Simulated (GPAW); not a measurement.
# CaC2 (I4/mmm): one start, several treatments of the self-energy

Wanted: the gap of CaC2 (I4/mmm) under several approximations, with cost.

Method: LDA and many-body steps on it, plane waves, in GPAW 26.7.0.

### 1. The starting structure

The structure is tetragonal, space group I4/mmm (No. 139). Conventional cell: a = 3.869 Å, b = 3.869 Å, c = 6.404 Å, α = 90.00°, β = 90.00°, γ = 90.00°. Nearest to Ca lie 10 C at 2.58 to 2.81 Å. C has 1 C at 1.25 Å and 5 Ca at 2.58 to 2.81 Å nearest. Farther neighbours are not listed.

Coordinates:

```
Ca C
1.0
    -1.93430    1.93430    3.20211
     1.93430   -1.93430    3.20211
     1.93430    1.93430   -3.20211
Ca C
1 2
Direct
  0.00000 0.00000 0.00000
  0.59789 0.59789 0.00000
  0.40211 0.40211 0.00000
```

The cell and positions are those that the Materials Project relaxed with its own functionals (PBE, PBE+U or r2SCAN), kept fixed.

### 2. Empty states on the mesh, 4×4×4 mesh, 118 bands

This step: GPAW 26.7.0; DFT, LDA, plane waves, PAW.

The sums over transitions need many empty states on a uniform mesh; this step solves for them.

run.py

```python
import json
import numpy as np
from gpaw.mpi import world
from gpaw import GPAW

calc = GPAW('gs.gpw').fixed_density(kpts={'size': (4, 4, 4), 'gamma': True},
    parallel={'domain': 1, 'band': 1},
    txt='nscf.txt')
calc.diagonalize_full_hamiltonian(nbands=118)
calc.write('full.gpw', mode='all')
res = {}
kpts = calc.get_ibz_k_points()
res['kpts'] = kpts
res['eigenvalues'] = [calc.get_eigenvalues(kpt=k) for k in range(len(kpts))]
res['n_electrons'] = calc.get_number_of_electrons()

if world.rank == 0:
    with open('result.json', 'w') as f:
        json.dump(res, f, default=lambda x: x.tolist())
```

Started as:

```bash
$ mpirun -n 4 gpaw python run.py
```

Numbers of over 12 decimals in the logs are rounded to 6 here.

Log:

```text
Diagonalizing LCAO Hamiltonian
Converting LCAO to pw mode
convergence criteria:
- Maximum integral of absolute [eigenst]ate change: 4e-08 eV^2 / valence electron
maximum number of iterations: 100

SCF iterations
|iter     |     time |      energy | eigst |  dens |
|iter:   1|  |             | +1.55 |       |
|iter:   2|  |             | +0.60 |       |
|iter:   3|  |             | +0.03 |       |
[...]
|iter:  28|  |             | -6.93 |       |
|iter:  29|  |             | -7.16 |       |
|iter:  30|  |             | -7.43c|       |
SCF steps: 30
  __  _  _
 | _ |_)|_||  |
 |__||  | ||/\| - 26.7.0

Input parameters:
  mode=PW(ecut=600.0),
  convergence={'density': 1e-06, 'bands': -3},
  gpts=array([24, 24, 24]),
  kpts=MonkhorstPack(size=(4, 4, 4), gamma=True),
  maxiter=100,
  nbands=16,
  occupations=Occupations(name='fermi-dirac', width=0.001, fixmagmom=False),
  parallel={'domain': 1, 'band': 1},
  xc=XC(name='LDA')
Matrix size: 1621x1621
# Writing to full.gpw (mode='all')
  [... matrices ...]

timing:  # [seconds]
  Total: 13.147  # ━━━━━━━━━━━━━━━━━━━━━━━━━━━━━━━━━━━━━━━━━━━━━━━━━━━━━━━━━━
```

Elapsed: 18 s, on 4 MPI ranks of Arm Neoverse V2, shared host; peak memory 1.5 GiB.

Numbers from this step:

| Item | Value |
| --- | --- |
| gap | 1.189 eV |
| k of the valence top | 0.5, 0.5, 0.5 |
| k of the conduction bottom | 0.5, 0.5, 0 |
| least direct gap | 2.249 eV |
| k points computed | 13 |
| lowest point of the top converged band, above the valence top | 89.6380 eV |

On this mesh the gap is 1.189 eV.

### 3. G0W0, Godby-Needs plasmon pole

G0W0 replaces the xc potential by the self-energy, built once from these orbitals. Only a window of levels is corrected, while the sums run over the empty bands that the input names.

This step: G0W0 with a vertex from the rALDA kernel on LDA, plane waves, PAW.

run.py

```python
import json
import numpy as np
from gpaw.mpi import world
from gpaw.response.g0w0 import G0W0

gw = G0W0('full.gpw',
    filename='gw',
    kpts=[0, 10, 12],
    bands=(7, 11),
    ecut=100,
    nbands=108,
    integrate_gamma='WS',
    ppa=True,
    xc='rALDA',
    fxc_mode=None,
    fxc_modes=['GWP', 'GWS', 'GWG'],
    do_GW_too=True)
gw.calculate()
res = {mode: {k: v for k, v in r.items() if k != 'sigma_eskwn'}
       for mode, r in gw.all_results.items()}

if world.rank == 0:
    with open('result.json', 'w') as f:
        json.dump(res, f, default=lambda x: x.tolist())
```

Started as:

```bash
$ mpirun -n 4 gpaw python run.py
```

Log:

```text
Using integrator: PointIntegrator
FrequencyGridDescriptor(from 0.000+0.000j to 0.000+27.211j eV, 2 points)
Nonperiodic BCs:  [False False False]
Using integrator: PointIntegrator
FrequencyGridDescriptor(from 0.000+0.000j to 0.000+27.211j eV, 2 points)
Nonperiodic BCs:  [False False False]
  ___  _ _ _
 |   || | | |
 | | || | | |
 |__ ||_____|
 |___|

BZ k-points: Symmetries present (total): 16

  [... matrices ...]
64 k-points: 4 x 4 x 4 Monkhorst-Pack grid + [1/8,1/8,1/8]
13 k-points in the irreducible part of the Brillouin zone
       k-points in crystal coordinates                weights
   0:     0.00000000    0.00000000    0.00000000          1/64
   1:     0.25000000   -0.25000000    0.00000000          4/64
   2:     0.25000000   -0.25000000    0.25000000          4/64
   3:     0.25000000    0.00000000    0.00000000          8/64
   4:     0.25000000    0.25000000   -0.25000000          2/64
   5:     0.25000000    0.25000000    0.25000000          2/64
   6:     0.50000000    0.00000000    0.25000000          8/64
   7:     0.50000000    0.00000000    0.50000000          4/64
   8:     0.50000000    0.25000000    0.25000000         16/64
   9:     0.50000000    0.25000000    0.50000000          8/64
          ...
  12:     0.50000000    0.50000000    0.50000000          1/64

Distributing spins, k-points and bands (1 x 3 x 4) over 4 processes
Number of blocks: 1

Quasi particle states:
k-points (IBZ indices): [0, 10, 12]
Band range: (7, 11)
  [... matrices ...]
Computational parameters:
Plane wave cut-off: 100 eV
Number of bands: 108
Coulomb cutoff: None
Broadening: 0.1 eV

fxc modes: GW, GWG, GWP, GWS
Kernel: rALDA
Using Godby-Needs plasmon-pole approximation:
  Fitting energy: i*E0, E0 = 1.000 Hartree
Summing all q:

Calculating screened Coulomb potential
No Coulomb truncation
FrequencyGridDescriptor(from 0.000+0.000j to 0.000+27.211j eV, 2 points)
Removing empty qpoint cache files...

Calculating chi0 body with:
    Ground state adapter containing:
    Number of spins: 1
    Number of kpoints: 64
    Number of irreducible kpoints: 13
    Number of completely occupied states: 9
    Number of partially occupied states: 9
    Occupied states memory: 1.8984375 M / cpu

    Linear response parametrization:
    q_c: [0.0, 0.0, 0.0]
    Number of frequency points: 2
    Planewave cutoff: 100.0
    Number of bands: 108
    Number of planewaves: 113
    Broadening (eta): 1e-06
    comm.size: 4
    kncomm.size: 4
    blockcomm.size: 1

    Memory estimate of potentially large arrays:
        chi0_wGG: 0.389679 M / cpu
Integrating chi0 body.

Symmetries of q_c:
    Direct symmetries (Uq -> q): 16
    Indirect symmetries (TUq -> q): 0
In total 16 allowed symmetries.

  [... matrices ...]
13 groups of equivalent kpoints. 79.6875% reduction.

Integral kind: response function
Integrating chi0 head and wings.

Symmetries of q_c:
    Direct symmetries (Uq -> q): 16
    Indirect symmetries (TUq -> q): 0
In total 16 allowed symmetries.

  [... matrices ...]
13 groups of equivalent kpoints. 79.6875% reduction.

Integral kind: response function wings
Calculating rALDA kernel at 100.0 eV cutoff
q point 0 complete
q point 1 complete
q point 2 complete
q point 3 complete
q point 4 complete
q point 5 complete
[...]
q point 10 complete
q point 11 complete
q point 12 complete

Calculating chi0 body with:
[... the further q-points ...]

Results:
f:      Occupation numbers
eps:     KS-eigenvalues [eV]
vxc:     KS vxc [eV]
exx:     Exact exchange [eV]
sigma:   Self-energies [eV]
dsigma:  Self-energy derivatives
Z:       Renormalization factors
qp:      QP-energies [eV]

k-point 0 (0): (0.000, 0.000, 0.000)                GWP
band       f     eps     vxc     exx   sigma  dsigma       Z      qp
                                                                  GWP
   7   1.000   1.950 -14.796 -17.375   1.610  -0.294   0.773   1.202
   8   1.000   1.950 -14.796 -17.375   1.610  -0.294   0.773   1.202
   9   0.000   6.061 -13.003  -7.155  -3.899  -0.244   0.804   7.628
  10   0.000   6.061 -13.003  -7.155  -3.899  -0.244   0.804   7.628
                                                                  GWS
   7   1.000   1.950 -14.796 -17.375   1.929  -0.247   0.802   1.429
   8   1.000   1.950 -14.796 -17.375   1.929  -0.247   0.802   1.429
[...]
GWG
[...]
GW
[...]
k-point 1 (10): (0.500, 0.500, 0.000)                GWP
band       f     eps     vxc     exx   sigma  dsigma       Z      qp
                                                                  GWP
[...]
GWS
[...]
GWG
[...]
GW
[...]
k-point 2 (12): (0.500, 0.500, 0.500)                GWP
band       f     eps     vxc     exx   sigma  dsigma       Z      qp
                                                                  GWP
[...]
GWS
[...]
GWG
[...]
GW
[...]
8   1.000   2.929 -15.880 -19.554   2.949  -0.285   0.778   2.365
   9   0.000   6.040 -11.676  -5.656  -3.994  -0.196   0.836   7.734
  10   0.000   8.677 -11.728  -6.265  -4.119  -0.203   0.831   9.794
```

Run time: 2.2 min. Hardware: 4 MPI ranks; peak memory 2.7 GiB; 8.7 min of CPU time.

This step gave:

- gap with the vertex in the polarisability: 2.854 eV
- gap with the vertex in the self-energy: 3.261 eV
- gap with the vertex in both: 3.096 eV
- G0W0 gap on the points computed: 3.024 eV
- least direct G0W0 gap on the computed points: 4.261 eV
- Z at the valence top: 0.7780
- Z at the conduction bottom: 0.8229
- starting gap on the mesh: 1.189 eV
- k of the valence top: 0.5, 0.5, 0.5
- k of the conduction bottom: 0.5, 0.5, 0

The gap on the mesh goes from 1.19 eV to 3.02 eV, a correction of +1.84 eV.

### 4. G0W0 with rALDA vertex

Changes to run.py since step 3:

```diff
@@ -9,4 +9,4 @@
     bands=(7, 11),
-    ecut=100,
-    nbands=108,
+    ecut=60,
+    nbands=50,
     integrate_gamma='WS',
@@ -14,5 +14,3 @@
     xc='rALDA',
-    fxc_mode=None,
-    fxc_modes=['GWP', 'GWS', 'GWG'],
-    do_GW_too=True)
+    fxc_mode='GWG')
 gw.calculate()
```

Started as:

```bash
$ mpirun -n 4 gpaw python run.py
```

Log:

```text
Using integrator: PointIntegrator
FrequencyGridDescriptor(from 0.000+0.000j to 0.000+27.211j eV, 2 points)
Nonperiodic BCs:  [False False False]
Using integrator: PointIntegrator
FrequencyGridDescriptor(from 0.000+0.000j to 0.000+27.211j eV, 2 points)
Nonperiodic BCs:  [False False False]
  ___  _ _ _
 |   || | | |
 | | || | | |
 |__ ||_____|
 |___|

BZ k-points: Symmetries present (total): 16

  [... matrices ...]
64 k-points: 4 x 4 x 4 Monkhorst-Pack grid + [1/8,1/8,1/8]
13 k-points in the irreducible part of the Brillouin zone
       k-points in crystal coordinates                weights
   0:     0.00000000    0.00000000    0.00000000          1/64
   1:     0.25000000   -0.25000000    0.00000000          4/64
   2:     0.25000000   -0.25000000    0.25000000          4/64
[...]
9:     0.50000000    0.25000000    0.50000000          8/64
          ...
  12:     0.50000000    0.50000000    0.50000000          1/64

Distributing spins, k-points and bands (1 x 3 x 4) over 4 processes
Number of blocks: 1

Quasi particle states:
k-points (IBZ indices): [0, 10, 12]
Band range: (7, 11)
  [... matrices ...]
Computational parameters:
Plane wave cut-off: 60 eV
Number of bands: 50
Coulomb cutoff: None
Broadening: 0.1 eV

fxc modes: GWG
Kernel: rALDA
Using Godby-Needs plasmon-pole approximation:
  Fitting energy: i*E0, E0 = 1.000 Hartree
Summing all q:

Calculating screened Coulomb potential
No Coulomb truncation
FrequencyGridDescriptor(from 0.000+0.000j to 0.000+27.211j eV, 2 points)
Removing empty qpoint cache files...

Calculating chi0 body with:
    Ground state adapter containing:
    Number of spins: 1
    Number of kpoints: 64
    Number of irreducible kpoints: 13
    Number of completely occupied states: 9
[...]
Broadening (eta): 1e-06
    comm.size: 4
    kncomm.size: 4
    blockcomm.size: 1

    Memory estimate of potentially large arrays:
        chi0_wGG: 0.113556 M / cpu
Integrating chi0 body.

Symmetries of q_c:
    Direct symmetries (Uq -> q): 16
    Indirect symmetries (TUq -> q): 0
In total 16 allowed symmetries.

  [... matrices ...]
13 groups of equivalent kpoints. 79.6875% reduction.

Integral kind: response function
Integrating chi0 head and wings.

Symmetries of q_c:
    Direct symmetries (Uq -> q): 16
    Indirect symmetries (TUq -> q): 0
In total 16 allowed symmetries.

  [... matrices ...]
13 groups of equivalent kpoints. 79.6875% reduction.

Integral kind: response function wings
Calculating rALDA kernel at 60.0 eV cutoff
q point 0 complete
q point 1 complete
q point 2 complete
[...]
q point 11 complete
q point 12 complete

Calculating chi0 body with:
[... the further q-points ...]

Results:
f:      Occupation numbers
eps:     KS-eigenvalues [eV]
vxc:     KS vxc [eV]
exx:     Exact exchange [eV]
sigma:   Self-energies [eV]
dsigma:  Self-energy derivatives
Z:       Renormalization factors
qp:      QP-energies [eV]

k-point 0 (0): (0.000, 0.000, 0.000)                GWG
band       f     eps     vxc     exx   sigma  dsigma       Z      qp
                                                                  GWG
   7   1.000   1.950 -14.796 -17.375   2.229  -0.259   0.795   1.672
   8   1.000   1.950 -14.796 -17.375   2.229  -0.259   0.795   1.672
   9   0.000   6.061 -13.003  -7.155  -3.299  -0.214   0.824   8.161
[...]
k-point 1 (10): (0.500, 0.500, 0.000)                GWG
band       f     eps     vxc     exx   sigma  dsigma       Z      qp
                                                                  GWG
[...]
k-point 2 (12): (0.500, 0.500, 0.500)                GWG
band       f     eps     vxc     exx   sigma  dsigma       Z      qp
                                                                  GWG
[...]
9   0.000   6.040 -11.676  -5.656  -3.525  -0.183   0.845   8.148
  10   0.000   8.677 -11.728  -6.265  -3.583  -0.188   0.842  10.261
```

Elapsed: 34 s, on 4 MPI ranks; peak memory 1.8 GiB.

Numbers from this step:

```yaml
quasiparticle_gap_on_the_points_computed: 2.949 eV
least_direct_quasiparticle_gap_on_the_computed_points: 4.192 eV
z_at_the_valence_top: 0.7825
z_at_the_conduction_bottom: 0.8333
starting_gap_on_the_mesh: 1.189 eV
k_of_the_valence_top: 0.5, 0.5, 0.5
k_of_the_conduction_bottom: 0.5, 0.5, 0
```

Against G0W0 in GPAW (4×4×4 mesh, 108 bands, screening to 100 eV, Godby-Needs plasmon pole), the gap moves by −0.075 eV.

### 5. The runs together

Times are wall times on 4 MPI ranks of Arm Neoverse V2, shared host, good to a factor of about two.

```csv
run,mesh,bands,screening cutoff (eV),DFT gap (eV),gap on the mesh (eV),direct (eV),time
"G0W0, Godby-Needs plasmon pole",4×4×4,108,100,1.189,3.024,4.261,2.2 min
G0W0 with rALDA vertex,4×4×4,50,60,1.189,2.949,4.192,34 s
```

### 6. What came out

```
G0W0, Godby-Needs plasmon pole : 3.024 eV
G0W0 with rALDA vertex         : 2.949 eV
known limits                   : not at the basis limit; coarse k mesh
```

What this shows: G0W0 with rALDA vertex: −0.075 eV against G0W0, Godby-Needs plasmon pole, at other bands or cutoff, so not like for like. With the rALDA kernel as a vertex the gap is 2.85 eV (in the polarisability), 3.26 eV (in the self-energy) and 3.10 eV (in both), against 3.02 eV without. Bands and cutoff are finite, so the gap is not at the basis limit. The miss can reach some tenths of an eV and take either sign; the mesh is an error of its own. These stock PAW sets were not made for GW. In the G0W0 runs levels were corrected at 3 k points alone, so a gap called «on the mesh» is the least over those, and an edge elsewhere would be missed. The 4×4×4 mesh is coarse for this cell, which bears on the long-range parts of exchange and screening.

[Paths, hosts, dates, memory and timing lines, banners, echoed tables and standing remarks are left out of the program output.]

[Logs are printed without paths, hosts, clocks, repeated set-up lines and the standing remarks that a program may print on its own settings, such as how far it seeks lower states.]

[Runs of the session that timed out or met a known fault of the program may be left out.]

[Hosts, paths, dates, database ids (printed as entryN), source tags and the programs' standing remarks are cut or masked in the printed files.]
